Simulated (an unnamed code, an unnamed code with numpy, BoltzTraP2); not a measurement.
# Sr2HN: deformation potentials from strained cells, part 2 of 2

Aim: how do the band edges of Sr2HN move and split under small strains? The cell was relaxed beforehand at this level; its volume lies 3.4 % under that of the starting entry.

unnamed code; DFT PBEsol, scalar-relativistic, plane waves, PAW.

So far. Step 5 (Strained cell: uniform, -0.5 %): The pressure is 0.72 GPa.

## (9) Strained cell: along z, -0.5 %

The opposite sign, so that central differences cancel the even orders.

The cell differs from the one that the last finished run ended in (a 6.641 → 6.582 Å, b 6.641 → 6.582 Å, c 6.641 → 6.582 Å, α 32.9 → 33.3°, β 32.9 → 33.3°, γ 32.9 → 33.3°).

input.yaml

```yaml
crystal:
  lattice:
    - [1.8830673143, 1.0871894208, 6.2121086359]
    - [-1.8830673143, 1.0871894208, 6.2121086359]
    - [0.0, -2.1743788416, 6.2121086359]
  atoms:
    - { symbol: Sr, position: [0.7609611594, 0.7609611594, 0.7609611594] }
    - { symbol: Sr, position: [0.2390388406, 0.2390388406, 0.2390388406] }
    - { symbol: H, position: [1.0, 0.0, 0.0] }
    - { symbol: "N", position: [0.5, 0.5, 0.5] }
kpoints:
  mp_grid: { grid: [9, 9, 9] }
hamiltonian:
  xc: pbesol
scf:
  occupations: { method: gaussian, width: 0.01 }
  n_extra_bands: 7
output:
  forces: true
  stress: true
  eigenvalues: true
  eigenstates:
    kpoints:
      - [0.0, 0.0, 0.5]
      - [0.0, 0.5, 0.0]
      - [0.5, 0.0, 0.0]
      - [0.5, 0.5, 0.5]
      - [-0.274797899, 0.5, 0.274797899]
      - [-0.274797899, 0.274797899, 0.5]
      - [0.5, -0.274797899, 0.274797899]
  write_potential: true
  volumetric_format: npy
relax:
  adjacent_minimum: "off"
  f_tol: 0.002
  max_steps: 30
```

The run is started by

```console
dft run input.yaml --threads 2 --pin off --max-ram 5120MiB --backend cpu --events-out ev --progress --plain --runs-dir out
```

Numbers of over 12 decimals in the logs are rounded to 6 here.

What it wrote:

```text
[...]
Crystal: 4 atoms, lattice volume = 76.306 Å³
Basis set: ecut = 420 eV, 1491 PW (Γ), FFT grids on a1−a2, a2, −a2+a3, exchange–correlation on 54×90×54 points (8 copies of the dense FFT grid, shifted against one another)
Bands: 20, of which v1, the nominal top of the filled ones, is band 13 counted from 1 (12 counted from 0)
Symmetry: 12 space group operations
[...]
--- Relaxed structure (3 steps of the walk, 2 accepted, 0 SCFs on fresh bases) ---
  F+E_penalty+E_count = -7381.29222887 eV   max|allowed force component| = 6.795e-4 eV/Å
  atoms:
    - { symbol: Sr, position: [0.760726, 0.760726, 0.760726] }
    - { symbol: Sr, position: [0.239274, 0.239274, 0.239274] }
    - { symbol: H, position: [1.0, 0.0, 0.0] }
    - { symbol: N, position: [0.500000, 0.500000, 0.5] }
[key lines of the parts left out:]
SCF converged after 6 iterations
Free energy (F): -7381.292229 eV
Fermi energy:    8.077982 eV
P = ⅓ Tr σ = 0.1789 GPa (1.789 kbar)
```

It took 10 s on 2 threads of Arm Neoverse V2, shared host; peak memory 0.4 GiB; 20 s of CPU time.

From the run's Fermi level; bands 1 to 13 are filled. Levels at the listed points:

| k1 | k2 | k3 | band 11 (eV) | band 12 (eV) | band 13 (eV) | band 14 (eV) | band 15 (eV) | band 16 (eV) |
| --- | --- | --- | --- | --- | --- | --- | --- | --- |
| 0 | 0 | 0.5 | -1.828 | -1.016 | -0.9543 | 0.8296 | 1.939 | 3.748 |
| 0 | 0.5 | 0 | -1.828 | -1.016 | -0.9543 | 0.8296 | 1.939 | 3.748 |
| 0.5 | 0 | 0 | -1.828 | -1.016 | -0.9543 | 0.8296 | 1.939 | 3.748 |
| 0.5 | 0.5 | 0.5 | -1.591 | -1.144 | -1.144 | 1.276 | 3.877 | 4.005 |
| -0.2748 | 0.5 | 0.2748 | -1.634 | -1.299 | -0.9216 | 1.455 | 1.809 | 3.364 |
| -0.2748 | 0.2748 | 0.5 | -1.634 | -1.299 | -0.9216 | 1.455 | 1.809 | 3.364 |
| 0.5 | -0.2748 | 0.2748 | -1.634 | -1.299 | -0.9216 | 1.455 | 1.809 | 3.364 |

## (10) Deformation potentials

Levels of different cells share no zero. Differences between bands need none; single edges are taken against a deep semicore band.

This step: DFT PBEsol, scalar-relativistic, plane waves, PAW (unnamed code with numpy post-processing).

Numbers from this step:

* modulus for uniform scaling (Voigt): 45.9 GPa
* conduction volume potential: 2.674 eV, from the deepest semicore band
* valence volume potential: 1.705 eV, from the deepest semicore band
* longitudinal constants: 107.8, 107.8, 63.8 GPa, along x, y and z of the run's Cartesian frame, ions relaxed
* effective acoustic potentials: 2.64, 1.63 eV, electrons and holes, as the scattering model takes them: the volume part, with a shear part where a uniaxial potential or b and d were obtained; below cubic symmetry the r.m.s. over the strain directions that were run, each counted once
* bulk modulus: 42.7 GPa
* volume deformation potential of the gap: 0.969 eV, dE_gap/dlnV
* pressure coefficient of the gap: -16.4 meV/GPa

Central differences at +-0.005; hydro per unit volume strain; mean over a degenerate set; potential at the nuclei: smooth potential under a Gaussian of 0.2 Å, mean over atoms; neither reference gives absolute potentials. Deformation, by row:

| strain | band | point | kx (Å⁻¹) | ky (Å⁻¹) | kz (Å⁻¹) | dE/d(strain), from the electrostatic potential at the nuclei (eV) | the same from the deepest semicore band (eV) | lowest branch less the mean (eV) | highest branch less the mean (eV) |
| --- | --- | --- | --- | --- | --- | --- | --- | --- | --- |
| hydro | conduction | L | 0 | 0.963 | -0.168 | - | 2.674 | - | - |
| hydro | conduction | T | 0 | 0 | -0.503 | - | 0.68 | - | - |
| hydro | valence | (0.27,0.5,0.73) | 0.376 | 0.651 | -0.503 | - | 1.705 | - | - |
| xx | conduction | L | 0 | 0.963 | -0.168 | - | 4.684 | - | - |
| xx | conduction | L | 0.834 | -0.482 | -0.168 | - | 2.784 | - | - |
| xx | conduction | T | 0 | 0 | -0.503 | - | 2.575 | - | - |
| xx | valence | (0.27,0.5,0.73) | 0.376 | 0.651 | -0.503 | - | 1.909 | - | - |
| xx | valence | (0.27,0.5,0.73) | 0.751 | 0 | 0.503 | - | 2.093 | - | - |
| zz | conduction | L | 0 | 0.963 | -0.168 | - | 1.188 | - | - |
| zz | conduction | T | 0 | 0 | -0.503 | - | -3.111 | - | - |
| zz | valence | (0.27,0.5,0.73) | 0.376 | 0.651 | -0.503 | - | 1.182 | - | - |

One per cent more volume, by uniform scaling, moves the gap of 1.75 eV by +10 meV.

## (11) Summary of results

- modulus for uniform scaling (Voigt): 45.9 GPa
- conduction volume potential: 2.674 eV, from the deepest semicore band
- valence volume potential: 1.705 eV, from the deepest semicore band
- longitudinal constants: 107.8, 107.8, 63.8 GPa, along x, y and z of the run's Cartesian frame, ions relaxed
- effective acoustic potentials: 2.64, 1.63 eV, electrons and holes, as the scattering model takes them: the volume part, with a shear part where a uniaxial potential or b and d were obtained; below cubic symmetry the r.m.s. over the strain directions that were run, each counted once
- bulk modulus: 42.7 GPa
- volume deformation potential of the gap: 0.969 eV, dE_gap/dlnV
- pressure coefficient of the gap: -16.4 meV/GPa

In words: The gap changes by 0.97 eV per unit of uniform volume strain, and by -16 meV per GPa of hydrostatic pressure. Uniform shrinking of the cell narrows the gap. Pressure strains the axes unevenly, so the pressure coefficient follows from the strain along each axis and is not the volume potential over the bulk modulus. Differences between bands need no reference. Shifts of a single edge depend on the reference, and the one used here is not absolute. Spin–orbit coupling is left out, which can shift and split bands of the heavier elements. Heavy hole masses rest on level differences of a few meV, which the changing plane-wave count disturbs at this cutoff; they can be off by a quarter. Below cubic symmetry pressure strains the axes unequally, so the pressure coefficient is built from the potentials along the axes and differs from −a/B.

[Launcher and loader lines and one remark on files are left out of these logs.]

[Logs are printed without paths, hosts, clocks, repeated set-up lines and the standing remarks that a program may print on its own settings, such as how far it seeks lower states.]

[Hosts, paths, dates, database ids (printed as entryN), source tags and the programs' standing remarks are cut or masked in the printed files.]
